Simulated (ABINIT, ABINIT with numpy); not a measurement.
# Zero-point renormalisation of the gap of SiC (Moissanite 3C) by perturbation theory, part 2 of 2

Wanted: Fan–Migdal and Debye–Waller terms at the band edges of SiC (Moissanite 3C), and their convergence with the wavevector mesh.

ABINIT 10.8.3; DFT PBE, scalar-relativistic, plane waves, PseudoDojo norm-conserving pseudopotentials.

So far. Step 7 (Self-energy, k-mesh 16×16×16, fine mesh 16×16×16): On the mass shell the zero-point shift moves by +21 meV from the mesh before. Step 9 (The electron–phonon self-energy, k-mesh 24×24×24, fine …): On the mass shell the zero-point shift moves by +4 meV from the mesh before.

## 10. Self-energy on 24×24×24, no Fröhlich term, k-mesh 24×24×24, fine mesh 24×24×24

File eph_q24-nofrohl.abi:

```
# electron-phonon self-energy
optdriver 7
eph_task 4
getddb_filepath "merged_DDB"
getdvdb_filepath "merged_DVDB"
getwfk_filepath "nscf24_14o_WFK"
getpot_filepath "gso_POT"
ddb_ngqpt 4 4 4
eph_ngqpt_fine 24 24 24
eph_stern 1
eph_intmeth 1
zcut 0.01 eV
tmesh 0.0 100.0 9
gw_qprange 0
symsigma 1
eph_frohl_ntheta 0
nfreqsp 241
freqspmax 2.4 eV
prtphdos 0
mixprec 1
boxcutmin 1.1
tolwfr 1.0d-14

# basis, mesh and filling
ecut 41.0
ngkpt 24 24 24
nshiftk 1
shiftk 0.0 0.0 0.0
istwfk *1
occopt 1
nband 14
nstep 100
diemac 9.0
prtebands 0
prtgsr 0

# cell and atoms
acell 3*1.0 Angstrom
rprim 
    -2.179 0.0 2.179
    0.0 2.179 2.179
    -2.179 2.179 0.0
ntypat 2
znucl 14 6
natom 2
typat 1 2
xred 
    0.0 0.0 0.0
    0.25 0.25 0.25
pp_dirpath "./pseudo"
pseudos "Si.upf, C.upf"
```

Command:

```sh
OMP_NUM_THREADS=1 mpirun -n 5 abinit eph_q24-nofrohl.abi > eph_q24-nofrohl.log
```

Wall time 2 min (5 MPI ranks of Intel Xeon at 2.80GHz (Skylake/Cascade Lake), shared host); peak memory 0.26 GiB; 9.6 min of CPU time.

Numbers from this step:

```
zero-point shift, linearised       : -125 meV
zero-point shift on the mass shell : -148 meV
valence shift                      : 99 meV, on the mass shell, 0 K
conduction shift                   : -49 meV, on the mass shell, 0 K
gap shift at 300 K                 : -175 meV
```

Bands 1 to 4 are filled; E_QP and Z are left blank where the level sits near a pole and the linearised equation fails. Self energy, by row:

| T (K) | k1 | k2 | k3 | band | E_KS (eV) | E_QP (eV) | E_QP - E_KS (eV) | Re Sigma(E_KS) (eV) | Im Sigma(E_KS) (eV) | Z | Fan-Migdal (eV) | Debye-Waller (eV) |
| --- | --- | --- | --- | --- | --- | --- | --- | --- | --- | --- | --- | --- |
| 0 | 0 | 0 | 0 | 2 | 6.834 | 6.914 | 0.079 | 0.099 | -0.003 | 0.803 | -1.351 | 1.45 |
| 0 | 0 | 0 | 0 | 3 | 6.834 | 6.914 | 0.079 | 0.099 | -0.003 | 0.803 | -1.351 | 1.45 |
| 0 | 0 | 0 | 0 | 4 | 6.834 | 6.914 | 0.079 | 0.099 | -0.003 | 0.803 | -1.351 | 1.45 |
| 0 | 0 | 0 | 0 | 5 | 13.06 | 12.97 | -0.086 | -0.128 | -0.049 | 0.67 | -0.392 | 0.264 |
| 300 | 0 | 0 | 0 | 2 | 6.834 | 6.926 | 0.092 | 0.117 | -0.006 | 0.781 | -1.85 | 1.967 |
| 300 | 0 | 0 | 0 | 3 | 6.834 | 6.926 | 0.092 | 0.117 | -0.006 | 0.781 | -1.85 | 1.967 |
| 300 | 0 | 0 | 0 | 4 | 6.834 | 6.926 | 0.092 | 0.117 | -0.006 | 0.781 | -1.85 | 1.967 |
| 300 | 0 | 0 | 0 | 5 | 13.06 | 12.97 | -0.09 | -0.16 | -0.065 | 0.564 | -0.519 | 0.359 |
| 600 | 0 | 0 | 0 | 2 | 6.834 | 6.948 | 0.113 | 0.166 | -0.017 | 0.682 | -2.9 | 3.066 |
| 600 | 0 | 0 | 0 | 3 | 6.834 | 6.948 | 0.113 | 0.166 | -0.017 | 0.682 | -2.9 | 3.066 |
| 600 | 0 | 0 | 0 | 4 | 6.834 | 6.948 | 0.113 | 0.166 | -0.017 | 0.682 | -2.9 | 3.066 |
| 600 | 0 | 0 | 0 | 5 | 13.06 | - | - | -0.237 | -0.106 | - | -0.799 | 0.561 |
| 0 | 0.5 | 0.5 | 0 | 3 | 3.643 | - | - | 0.021 | -0.069 | - | -0.869 | 0.889 |
| 0 | 0.5 | 0.5 | 0 | 4 | 3.643 | - | - | 0.021 | -0.069 | - | -0.869 | 0.889 |
| 0 | 0.5 | 0.5 | 0 | 5 | 8.196 | 8.151 | -0.046 | -0.049 | -0.001 | 0.926 | -0.121 | 0.071 |
| 300 | 0.5 | 0.5 | 0 | 3 | 3.643 | - | - | 0.023 | -0.083 | - | -1.188 | 1.21 |
| 300 | 0.5 | 0.5 | 0 | 4 | 3.643 | - | - | 0.023 | -0.083 | - | -1.188 | 1.21 |
| 300 | 0.5 | 0.5 | 0 | 5 | 8.196 | 8.144 | -0.052 | -0.058 | -0.001 | 0.906 | -0.165 | 0.107 |
| 600 | 0.5 | 0.5 | 0 | 3 | 3.643 | - | - | 0.024 | -0.123 | - | -1.867 | 1.891 |
| 600 | 0.5 | 0.5 | 0 | 4 | 3.643 | - | - | 0.024 | -0.123 | - | -1.867 | 1.891 |
| 600 | 0.5 | 0.5 | 0 | 5 | 8.196 | 8.128 | -0.069 | -0.089 | -0.006 | 0.777 | -0.267 | 0.178 |

Non-adiabatic Allen-Heine-Cardona theory, fixed cell. Shift of the fundamental gap, on the mass shell against temperature:

| temperature (K) | shift of the fundamental gap, on the mass shell (meV) |
| --- | --- |
| 0 | -148 |
| 100 | -150 |
| 200 | -159 |
| 300 | -175 |
| 400 | -197 |
| 500 | -225 |
| 600 | -255 |
| 700 | -286 |
| 800 | -320 |

This run: without the analytic Froehlich term at the zone centre.

Side by side:

| quantity | this run | reference run on the same mesh | difference |
| --- | --- | --- | --- |
| zero-point shift on the mass shell (meV) | -148 | -172 | 24 |
| valence shift (meV, on the mass shell, 0 K) | 99 | 111 | -12 |
| conduction shift (meV, on the mass shell, 0 K) | -49 | -61 | 12 |
| gap shift at 300 K (meV) | -175 | -199 | 24 |

One result that differs is the conduction shift, -49 meV, on the mass shell, 0 K against -61 meV, on the mass shell, 0 K.

## 11. Convergence with the mesh

This step: DFT PBE, scalar-relativistic, plane waves, PseudoDojo norm-conserving pseudopotentials (ABINIT with numpy post-processing).

Hardware: a CPU of Intel Xeon at 2.80GHz (Skylake/Cascade Lake), shared host.

Fundamental gap on each mesh; potentials interpolated from the coarse mesh. Series, by row:

| mesh of the sum | Kohn-Sham gap (eV) | zero-point shift, linearised quasiparticle equation (meV) | zero-point shift on the mass shell (meV) | the same without the Froehlich term at the zone centre (meV) | shift at 300 K on the mass shell (meV) | CPU time with the phonons (s) |
| --- | --- | --- | --- | --- | --- | --- |
| 4x4x4 | 1.362 | -205 | -280 | -150 | -297 | 7209 |
| 8x8x8 | 1.362 | -174 | -197 | -125 | -220 | 7266 |
| 16x16x16 | 1.362 | -152 | -176 | -139 | -201 | 7599 |
| 24x24x24 | 1.362 | -146 | -172 | -148 | -199 | 8441 |

## 12. Results

```json
{
 "Kohn–Sham gap": "1.36 eV",
 "zero-point shift of the gap, 4×4×4 wavevectors": "-280 meV on the mass shell, -205 meV linearised",
 "zero-point shift of the gap, 8×8×8 wavevectors": "-197 meV on the mass shell, -174 meV linearised",
 "zero-point shift of the gap, 16×16×16 wavevectors": "-176 meV on the mass shell, -152 meV linearised",
 "zero-point shift of the gap, 24×24×24 wavevectors": "-172 meV on the mass shell, -146 meV linearised",
 "shift at 300 K, densest mesh": "-199 meV"
}
```

**Reading.** Zero-point motion shifts the gap of SiC (Moissanite 3C) by -172 meV on the densest mesh, 13 % of the Kohn–Sham gap, and heating to 300 K adds -27 meV. The cell is of space group F-43m, at a pressure of 3 GPa at this level. On the densest mesh the valence top moves by +111 meV and the conduction bottom by -61 meV at 0 K. The last refinement of the mesh changed the shift by +4 meV, which is small against the shift. The Fröhlich pole makes the plain sum converge as a + b/N at large N. The last two meshes, N = 16 and 24, extrapolate to a = -166 meV, against -172 meV with the analytic term on the densest mesh; coarser meshes do not yet follow the law. Without the analytic Fröhlich term at the zone centre the densest mesh gives -148 meV against -172 meV with it. The difference is the size of the analytic term on this mesh. Thermal expansion and anharmonic terms are left out, and cutoffs and meshes are modest. On the mass shell means the self-energy taken at the Kohn–Sham level; linearised means that value times the weight Z.

[Launcher and loader lines and one remark on files are left out of these logs.]

[Logs are printed without paths, hosts, clocks, repeated set-up lines and the standing remarks that a program may print on its own settings, such as how far it seeks lower states.]

[Hosts, paths, dates, database ids (printed as entryN), source tags and the programs' standing remarks are cut or masked in the printed files.]
